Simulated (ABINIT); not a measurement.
# KI (Pm-3m): a self-consistent loop beyond G0W0, cycle by cycle, part 2 of 3

Wanted: G0W0 and self-consistent gaps of KI (Pm-3m), with the cost of the cycles.

ABINIT 10.8.3; LDA and many-body steps on it, plane waves. Known limits of the many-body steps: not at the basis limit; no spin-orbit coupling; coarse k mesh.

So far. Step 5 (evGW0, cycle 1): Against G0W0 in ABINIT (2×2×2 mesh, 60 bands, screening to 106.1 eV, Godby-Needs plasmon pole), the gap moves by +0.410 eV. This first cycle still uses the starting levels; it takes the full correction, at all points of the mesh, and its linearised value is 4.853 eV. Step 6 (evGW0, cycle 2): Against the cycle before, the gap moves by −0.119 eV.

## Step 7: evGW0, cycle 3

Level of this step: evGW0 on LDA, plane waves, norm-conserving pseudopotentials (ABINIT).

Contents of run.abi:

```
acell 3*1.0 Angstrom
rprim 
  4.291196660000 0.000000000000 0.000000000000
  0.000000000000 4.291196660000 0.000000000000
  0.000000000000 0.000000000000 4.291196660000
ntypat 2
znucl 19 53
natom 2
typat 1 2
xred 
  0.000000000000 0.000000000000 0.000000000000
  0.500000000000 0.500000000000 0.500000000000
pp_dirpath "pseudos"
pseudos "K.upf, I.upf"
ecut 32
ngkpt 2 2 2
nshiftk 1
shiftk 0 0 0
kptopt 1
chksymbreak 0
istwfk *1
occopt 1
irdwfk 1
optdriver 4
nband 60
gwcalctyp 10
ecutsigx 32
symsigma 1
nkptgw 4
kptgw 
  0.0000000000 0.0000000000 0.0000000000
  0.5000000000 0.0000000000 0.0000000000
  0.5000000000 0.5000000000 0.0000000000
  0.5000000000 0.5000000000 0.5000000000
bdgw 
  1 14
  1 14
  1 14
  1 14
ecuteps 3.9
irdscr 1
ppmodel 1
irdqps 1
indata_prefix "in"
outdata_prefix "out"
tmpdata_prefix "tmp"
```

On the command line:

```
> OMP_NUM_THREADS=1 mpirun -n 4 abinit run.abi > log
```

Output:

```text
.Version 10.8.3 of ABINIT. v10.8.2 released Aug 2026.

 Symmetries : space group Pm -3 m (#221); Bravais cP (primitive cubic)
[... echo of the input left out ...]
== DATASET  1 ==================================================================
-   mpi_nproc: 4, omp_nthreads: 1 (-1 if OMP is not activated)

--- !DatasetInfo
iteration_state: {dtset: 1, }
dimensions: {natom: 2, nkpt: 4, mband: 60, nsppol: 1, nspinor: 1, nspden: 1, mpw: 4636, }
cutoff_energies: {ecut:  32.0, pawecutdg:  -1.0, }
[...]
.  kptgw no:  2; Maximum DeltaE = (   5.734   0.086) for band index:  1
.  kptgw no:  3; Maximum DeltaE = (   4.003  -0.110) for band index:  1
.  kptgw no:  4; Maximum DeltaE = (   4.066  -0.333) for band index:  1

== END DATASET(S) ==============================================================
================================================================================

 -outvars: echo values of variables after computation  --------
           etotal      0.0000000000E+00
            nband          60
             nkpt           4
          spgroup         221
 [... the other variables as echoed above ...]

 Calculation completed.
```

Wall time 19 s (4 MPI ranks of Arm Neoverse N1, shared host); peak memory 0.7 GiB; 76 s of CPU time.

This step gave:

- quasiparticle gap on the mesh: 5.152 eV
- gap of the density functional on the mesh: 2.984 eV
- k of the valence top: 0.5, 0.5, 0
- k of the conduction bottom: 0, 0, 0
- least direct quasiparticle gap on the computed points: 5.565 eV

Against the cycle before, the gap moves by +0.008 eV.

## Step 8: Screening, 2×2×2 mesh, 60 bands, screening to 106.1 eV

This step: RPA screening on LDA, plane waves, norm-conserving pseudopotentials.

Changes to run.abi since step 7:

```diff
@@ -23,22 +23,13 @@
 irdwfk 1
-optdriver 4
+optdriver 3
 nband 60
+ecuteps 3.9
+inclvkb 2
+awtr 1
+symchi 1
 gwcalctyp 10
-ecutsigx 32
-symsigma 1
-nkptgw 4
-kptgw 
-  0.0000000000 0.0000000000 0.0000000000
-  0.5000000000 0.0000000000 0.0000000000
-  0.5000000000 0.5000000000 0.0000000000
-  0.5000000000 0.5000000000 0.5000000000
-bdgw 
-  1 14
-  1 14
-  1 14
-  1 14
-ecuteps 3.9
-irdscr 1
-ppmodel 1
-irdqps 1
+mbpt_sciss 2.180 eV
+nqptdm 1
+qptdm 
+  0 0 0
 indata_prefix "in"
```

Output:

```text
.Version 10.8.3 of ABINIT. v10.8.2 released Aug 2026.

 Symmetries : space group Pm -3 m (#221); Bravais cP (primitive cubic)
[... echo of the input left out ...]
== DATASET  1 ==================================================================
-   mpi_nproc: 4, omp_nthreads: 1 (-1 if OMP is not activated)

--- !DatasetInfo
iteration_state: {dtset: 1, }
dimensions: {natom: 2, nkpt: 4, mband: 60, nsppol: 1, nspinor: 1, nspden: 1, mpw: 4636, }
cutoff_energies: {ecut:  32.0, pawecutdg:  -1.0, }
electrons: {nelect:   1.60000000E+01, charge:   0.00000000E+00, occopt:   1.00000000E+00, tsmear:   1.00000000E-02, }

 SCREENING: Calculation of the susceptibility and dielectric matrices

 Based on a program developped by R.W. Godby, V. Olevano, G. Onida, and L. Reining.
 Incorporated in ABINIT by V. Olevano, G.-M. Rignanese, and M. Torrent.
.Using double precision arithmetic ; gwpc =  8

[... cell and pseudopotentials left out ...]
--------------------------------------------------------------------------------

 ==== K-mesh for the wavefunctions ====
 Number of points in the irreducible wedge :     4
[... list of points left out ...]
 Together with 48 symmetry operations and time-reversal symmetry
 yields     8 points in the full Brillouin Zone.

 ==== Q-mesh for the screening function ====
 Number of points in the irreducible wedge :     4
[... list of points left out ...]
 Together with 48 symmetry operations and time-reversal symmetry
 yields     8 points in the full Brillouin Zone.

 setmesh: FFT mesh size selected  =    27x   27x   27
          total number of points  =        19683

 vcoul_init : cutoff-mode = AUXILIARY_FUNCTION
 q-points for optical limit:   1
     1)      0.000010    0.000020    0.000030

 Dielectric matrix will be calculated only for some
 selected q points provided by the user through the input variables
 nqptdm and qptdm

- screening: taking advantage of time-reversal symmetry
- Maximum band index for partially occupied states nbvw = 8
- Remaining bands to be divided among processors   nbcw = 52
- Number of bands treated by each node ~13

 rdqps: reading QP wavefunctions of the previous step
        looking for file in_QPS
 file not found, 1st iteration initialized with KS eigenelements

 screening : performing a first self-consistency
 update of the energies in W by a scissor operator
 applying a scissor operator of [eV] :   2.180

 Number of electrons calculated from density =   16.0000; Expected =   16.0000
 average of density, n =  0.030005
 r_s =    1.9964
 omega_plasma =   16.7090 [eV]

 calculating chi0 at frequencies [eV] :
  1    0.000000E+00    0.000000E+00
  2    0.000000E+00    1.670897E+01

--------------------------------------------------------------------------------
  q-point number  1        q = ( 0.000000, 0.000000, 0.000000) [r.l.u.]
--------------------------------------------------------------------------------
[... chi0 elements left out ...]
 For q-point:  0.000010 0.000020 0.000030
  dielectric constant =   3.7822
  dielectric constant without local fields =   4.3918

  Average fulfillment of the sum rule on Im[epsilon] for q-point    1 :     73.85  [%]
[... wings left out ...]
== END DATASET(S) ==============================================================
================================================================================

 -outvars: echo values of variables after computation  --------
           etotal      0.0000000000E+00
            nband          60
             nkpt           4
          spgroup         221
 [... the other variables as echoed above ...]

 Calculation completed.
```

Wall time 4.7 s (4 MPI ranks); peak memory 0.35 GiB.

Numbers from this step:

```
ε∞ with local fields, on this mesh, along the program's q direction : 3.782
the same without local fields                                       : 4.392
plasma frequency                                                    : 16.71 eV
plane waves in the screening matrix                                 : 179
```

This screening uses the functional's bands under a rigid shift, the mean opening of the cycle before.

## Step 9: Screening, 2×2×2 mesh, 60 bands, screening to 106.1 eV

This step: RPA screening on LDA from quasiparticle energies, plane waves, norm-conserving pseudopotentials.

Changes to run.abi since step 8:

```diff
@@ -29,7 +29,9 @@
 symchi 1
+irdqps 1
 gwcalctyp 10
-mbpt_sciss 2.180 eV
-nqptdm 1
+nqptdm 3
 qptdm 
-  0 0 0
+  0.5000000000 0.0000000000 0.0000000000
+  0.5000000000 0.5000000000 0.0000000000
+  0.5000000000 0.5000000000 0.5000000000
 indata_prefix "in"
```

Contents of mrgscr.stdin:

```
2
merged
q0_SCR
out_SCR
1
```

On the command line:

```
> OMP_NUM_THREADS=1 mpirun -n 4 abinit run.abi > log; mrgscr < mrgscr.stdin
```

Output:

```text
.Version 10.8.3 of ABINIT. v10.8.2 released Aug 2026.

 Symmetries : space group Pm -3 m (#221); Bravais cP (primitive cubic)
[... echo of the input left out ...]
== DATASET  1 ==================================================================
-   mpi_nproc: 4, omp_nthreads: 1 (-1 if OMP is not activated)

--- !DatasetInfo
iteration_state: {dtset: 1, }
dimensions: {natom: 2, nkpt: 4, mband: 60, nsppol: 1, nspinor: 1, nspden: 1, mpw: 4636, }
cutoff_energies: {ecut:  32.0, pawecutdg:  -1.0, }
[...]
q-point number  1        q = ( 0.500000, 0.000000, 0.000000) [r.l.u.]
--------------------------------------------------------------------------------
[... chi0 elements left out ...]
  Average fulfillment of the sum rule on Im[epsilon] for q-point    2 :     85.81  [%]

--------------------------------------------------------------------------------
  q-point number  2        q = ( 0.500000, 0.500000, 0.000000) [r.l.u.]
--------------------------------------------------------------------------------
[... chi0 elements left out ...]
  Average fulfillment of the sum rule on Im[epsilon] for q-point    3 :     81.36  [%]

 [... 1 further q-points ...]
```

The job ended after 4.6 s (4 MPI ranks; peak memory 0.29 GiB).

This step gave:

```
plasma frequency                    : 16.71 eV
plane waves in the screening matrix : 179
```

This screening reads the quasiparticle levels of the cycle before.

## Step 10: evGW, cycle 1

This step: evGW on LDA, plane waves, norm-conserving pseudopotentials.

Changes to run.abi since step 9:

```diff
@@ -23,12 +23,10 @@
 irdwfk 1
-optdriver 3
+optdriver 4
 nband 60
-ecuteps 3.9
-inclvkb 2
-awtr 1
-symchi 1
-irdqps 1
 gwcalctyp 10
-nqptdm 3
-qptdm 
+ecutsigx 32
+symsigma 1
+nkptgw 4
+kptgw 
+  0.0000000000 0.0000000000 0.0000000000
   0.5000000000 0.0000000000 0.0000000000
@@ -36,2 +34,11 @@
   0.5000000000 0.5000000000 0.5000000000
+bdgw 
+  1 14
+  1 14
+  1 14
+  1 14
+ecuteps 3.9
+irdscr 1
+ppmodel 1
+irdqps 1
 indata_prefix "in"
```

On the command line:

```
> OMP_NUM_THREADS=1 mpirun -n 4 abinit run.abi > log
```

Output:

```text
.Version 10.8.3 of ABINIT. v10.8.2 released Aug 2026.

 Symmetries : space group Pm -3 m (#221); Bravais cP (primitive cubic)
[... echo of the input left out ...]
== DATASET  1 ==================================================================
-   mpi_nproc: 4, omp_nthreads: 1 (-1 if OMP is not activated)

--- !DatasetInfo
iteration_state: {dtset: 1, }
dimensions: {natom: 2, nkpt: 4, mband: 60, nsppol: 1, nspinor: 1, nspden: 1, mpw: 4636, }
cutoff_energies: {ecut:  32.0, pawecutdg:  -1.0, }
[...]
.  kptgw no:  2; Maximum DeltaE = ( -12.738  -0.010) for band index:  1
.  kptgw no:  3; Maximum DeltaE = ( -10.954  -0.029) for band index:  1
.  kptgw no:  4; Maximum DeltaE = ( -10.332  -0.019) for band index:  1

== END DATASET(S) ==============================================================
================================================================================

 -outvars: echo values of variables after computation  --------
           etotal      0.0000000000E+00
            nband          60
             nkpt           4
          spgroup         221
 [... the other variables as echoed above ...]

 Calculation completed.
```

Wall time 19 s (4 MPI ranks); peak memory 0.7 GiB; 76 s of CPU time.

Numbers from this step:

```yaml
quasiparticle_gap_on_the_mesh: 5.585 eV
gap_of_the_density_functional_on_the_mesh: 2.984 eV
k_of_the_valence_top: 0.5, 0.5, 0
k_of_the_conduction_bottom: 0, 0, 0
least_direct_quasiparticle_gap_on_the_computed_points: 5.997 eV
```

Against G0W0 in ABINIT (2×2×2 mesh, 60 bands, screening to 106.1 eV, Godby-Needs plasmon pole), the gap moves by +0.732 eV.

## Step 11: Screening, 2×2×2 mesh, 60 bands, screening to 106.1 eV

This step: RPA screening on LDA, plane waves, norm-conserving pseudopotentials.

Changes to run.abi since step 10:

```diff
@@ -23,22 +23,13 @@
 irdwfk 1
-optdriver 4
+optdriver 3
 nband 60
+ecuteps 3.9
+inclvkb 2
+awtr 1
+symchi 1
 gwcalctyp 10
-ecutsigx 32
-symsigma 1
-nkptgw 4
-kptgw 
-  0.0000000000 0.0000000000 0.0000000000
-  0.5000000000 0.0000000000 0.0000000000
-  0.5000000000 0.5000000000 0.0000000000
-  0.5000000000 0.5000000000 0.5000000000
-bdgw 
-  1 14
-  1 14
-  1 14
-  1 14
-ecuteps 3.9
-irdscr 1
-ppmodel 1
-irdqps 1
+mbpt_sciss 2.602 eV
+nqptdm 1
+qptdm 
+  0 0 0
 indata_prefix "in"
```

Output:

```text
.Version 10.8.3 of ABINIT. v10.8.2 released Aug 2026.

 Symmetries : space group Pm -3 m (#221); Bravais cP (primitive cubic)
[... echo of the input left out ...]
== DATASET  1 ==================================================================
-   mpi_nproc: 4, omp_nthreads: 1 (-1 if OMP is not activated)

--- !DatasetInfo
iteration_state: {dtset: 1, }
dimensions: {natom: 2, nkpt: 4, mband: 60, nsppol: 1, nspinor: 1, nspden: 1, mpw: 4636, }
cutoff_energies: {ecut:  32.0, pawecutdg:  -1.0, }
[...]
[... chi0 elements left out ...]
 For q-point:  0.000010 0.000020 0.000030
  dielectric constant =   3.6521
  dielectric constant without local fields =   4.2206

  Average fulfillment of the sum rule on Im[epsilon] for q-point    1 :     75.12  [%]
[... wings left out ...]
== END DATASET(S) ==============================================================
================================================================================

 -outvars: echo values of variables after computation  --------
           etotal      0.0000000000E+00
            nband          60
             nkpt           4
          spgroup         221
 [... the other variables as echoed above ...]

 Calculation completed.
```

Elapsed: 4.7 s, on 4 MPI ranks; peak memory 0.35 GiB; 19 s of CPU time.

Numbers from this step:

```
ε∞ with local fields, on this mesh, along the program's q direction : 3.652
the same without local fields                                       : 4.221
plasma frequency                                                    : 16.71 eV
plane waves in the screening matrix                                 : 179
```

This screening uses the functional's bands under a rigid shift, the mean opening of the cycle before.

## Step 12: Screening, 2×2×2 mesh, 60 bands, screening to 106.1 eV

This step: RPA screening on LDA from quasiparticle energies, plane waves, norm-conserving pseudopotentials.

Changes to run.abi since step 11:

```diff
@@ -29,7 +29,9 @@
 symchi 1
+irdqps 1
 gwcalctyp 10
-mbpt_sciss 2.602 eV
-nqptdm 1
+nqptdm 3
 qptdm 
-  0 0 0
+  0.5000000000 0.0000000000 0.0000000000
+  0.5000000000 0.5000000000 0.0000000000
+  0.5000000000 0.5000000000 0.5000000000
 indata_prefix "in"
```

mrgscr.stdin is that of step 9.

On the command line:

```
> OMP_NUM_THREADS=1 mpirun -n 4 abinit run.abi > log; mrgscr < mrgscr.stdin
```

Output:

```text
.Version 10.8.3 of ABINIT. v10.8.2 released Aug 2026.

 Symmetries : space group Pm -3 m (#221); Bravais cP (primitive cubic)
[... echo of the input left out ...]
== DATASET  1 ==================================================================
-   mpi_nproc: 4, omp_nthreads: 1 (-1 if OMP is not activated)

--- !DatasetInfo
iteration_state: {dtset: 1, }
dimensions: {natom: 2, nkpt: 4, mband: 60, nsppol: 1, nspinor: 1, nspden: 1, mpw: 4636, }
cutoff_energies: {ecut:  32.0, pawecutdg:  -1.0, }
[...]
q-point number  1        q = ( 0.500000, 0.000000, 0.000000) [r.l.u.]
--------------------------------------------------------------------------------
[... chi0 elements left out ...]
  Average fulfillment of the sum rule on Im[epsilon] for q-point    2 :     88.36  [%]

--------------------------------------------------------------------------------
  q-point number  2        q = ( 0.500000, 0.500000, 0.000000) [r.l.u.]
--------------------------------------------------------------------------------
[... chi0 elements left out ...]
  Average fulfillment of the sum rule on Im[epsilon] for q-point    3 :     83.84  [%]

 [... 1 further q-points ...]
```

Elapsed: 4.6 s, on 4 MPI ranks; peak memory 0.3 GiB.

This step gave:

| Property | Result |
| --- | --- |
| plasma frequency | 16.71 eV |
| plane waves in the screening matrix | 179 |

This screening reads the quasiparticle levels of the cycle before.

## Step 13: evGW, cycle 2

This step: evGW on LDA, plane waves, norm-conserving pseudopotentials.

Changes to run.abi since step 12:

```diff
@@ -23,12 +23,10 @@
 irdwfk 1
-optdriver 3
+optdriver 4
 nband 60
-ecuteps 3.9
-inclvkb 2
-awtr 1
-symchi 1
-irdqps 1
 gwcalctyp 10
-nqptdm 3
-qptdm 
+ecutsigx 32
+symsigma 1
+nkptgw 4
+kptgw 
+  0.0000000000 0.0000000000 0.0000000000
   0.5000000000 0.0000000000 0.0000000000
@@ -36,2 +34,11 @@
   0.5000000000 0.5000000000 0.5000000000
+bdgw 
+  1 14
+  1 14
+  1 14
+  1 14
+ecuteps 3.9
+irdscr 1
+ppmodel 1
+irdqps 1
 indata_prefix "in"
```

On the command line:

```
> OMP_NUM_THREADS=1 mpirun -n 4 abinit run.abi > log
```

Output:

```text
.Version 10.8.3 of ABINIT. v10.8.2 released Aug 2026.

 Symmetries : space group Pm -3 m (#221); Bravais cP (primitive cubic)
[... echo of the input left out ...]
== DATASET  1 ==================================================================
-   mpi_nproc: 4, omp_nthreads: 1 (-1 if OMP is not activated)

--- !DatasetInfo
iteration_state: {dtset: 1, }
dimensions: {natom: 2, nkpt: 4, mband: 60, nsppol: 1, nspinor: 1, nspden: 1, mpw: 4636, }
cutoff_energies: {ecut:  32.0, pawecutdg:  -1.0, }
[...]
.  kptgw no:  2; Maximum DeltaE = (   3.846   0.179) for band index:  1
.  kptgw no:  3; Maximum DeltaE = (   3.332   0.043) for band index:  1
.  kptgw no:  4; Maximum DeltaE = (   2.514  -0.376) for band index:  1

== END DATASET(S) ==============================================================
================================================================================

 -outvars: echo values of variables after computation  --------
           etotal      0.0000000000E+00
            nband          60
             nkpt           4
          spgroup         221
 [... the other variables as echoed above ...]

 Calculation completed.
```

It took 19 s on 4 MPI ranks; peak memory 0.7 GiB; 76 s of CPU time.

Numbers from this step:

- quasiparticle gap on the mesh: 5.639 eV
- gap of the density functional on the mesh: 2.984 eV
- k of the valence top: 0.5, 0.5, 0
- k of the conduction bottom: 0, 0, 0
- least direct quasiparticle gap on the computed points: 6.053 eV

Against the cycle before, the gap moves by +0.054 eV.

## Step 14: Screening, 2×2×2 mesh, 60 bands, screening to 106.1 eV

This step: RPA screening on LDA, plane waves, norm-conserving pseudopotentials.

Changes to run.abi since step 13:

```diff
@@ -23,22 +23,13 @@
 irdwfk 1
-optdriver 4
+optdriver 3
 nband 60
+ecuteps 3.9
+inclvkb 2
+awtr 1
+symchi 1
 gwcalctyp 10
-ecutsigx 32
-symsigma 1
-nkptgw 4
-kptgw 
-  0.0000000000 0.0000000000 0.0000000000
-  0.5000000000 0.0000000000 0.0000000000
-  0.5000000000 0.5000000000 0.0000000000
-  0.5000000000 0.5000000000 0.5000000000
-bdgw 
-  1 14
-  1 14
-  1 14
-  1 14
-ecuteps 3.9
-irdscr 1
-ppmodel 1
-irdqps 1
+mbpt_sciss 2.661 eV
+nqptdm 1
+qptdm 
+  0 0 0
 indata_prefix "in"
```

Output:

```text
.Version 10.8.3 of ABINIT. v10.8.2 released Aug 2026.

 Symmetries : space group Pm -3 m (#221); Bravais cP (primitive cubic)
[... echo of the input left out ...]
== DATASET  1 ==================================================================
-   mpi_nproc: 4, omp_nthreads: 1 (-1 if OMP is not activated)

--- !DatasetInfo
iteration_state: {dtset: 1, }
dimensions: {natom: 2, nkpt: 4, mband: 60, nsppol: 1, nspinor: 1, nspden: 1, mpw: 4636, }
cutoff_energies: {ecut:  32.0, pawecutdg:  -1.0, }
[...]
[... chi0 elements left out ...]
 For q-point:  0.000010 0.000020 0.000030
  dielectric constant =   3.6350
  dielectric constant without local fields =   4.1982

  Average fulfillment of the sum rule on Im[epsilon] for q-point    1 :     75.30  [%]
[... wings left out ...]
== END DATASET(S) ==============================================================
================================================================================

 -outvars: echo values of variables after computation  --------
           etotal      0.0000000000E+00
            nband          60
             nkpt           4
          spgroup         221
 [... the other variables as echoed above ...]

 Calculation completed.
```

Run time: 4.7 s. Hardware: 4 MPI ranks; peak memory 0.35 GiB.

This step gave:

* ε∞ with local fields, on this mesh, along the program's q direction: 3.635
* the same without local fields: 4.198
* plasma frequency: 16.71 eV
* plane waves in the screening matrix: 179

This screening uses the functional's bands under a rigid shift, the mean opening of the cycle before.

(Continued in part 3 of 3.)

[Paths, hosts, dates, memory and timing lines, banners, echoed tables and standing remarks are left out of the program output.]

[Logs are printed without paths, hosts, clocks, repeated set-up lines and the standing remarks that a program may print on its own settings, such as how far it seeks lower states.]

[Runs of the session that timed out or met a known fault of the program may be left out.]

[Hosts, paths, dates, database ids (printed as entryN), source tags and the programs' standing remarks are cut or masked in the printed files.]

[G0W0 gaps are taken among the corrected bands and points alone; a level outside them can change the order at an edge.]

[Where the unnamed code stands beside ABINIT at settings called matched, ABINIT's density can come from a denser mesh and the files from another edition; pairs whose starting gaps differed by over 0.03 eV were left out, so agreement reads better than it is.]
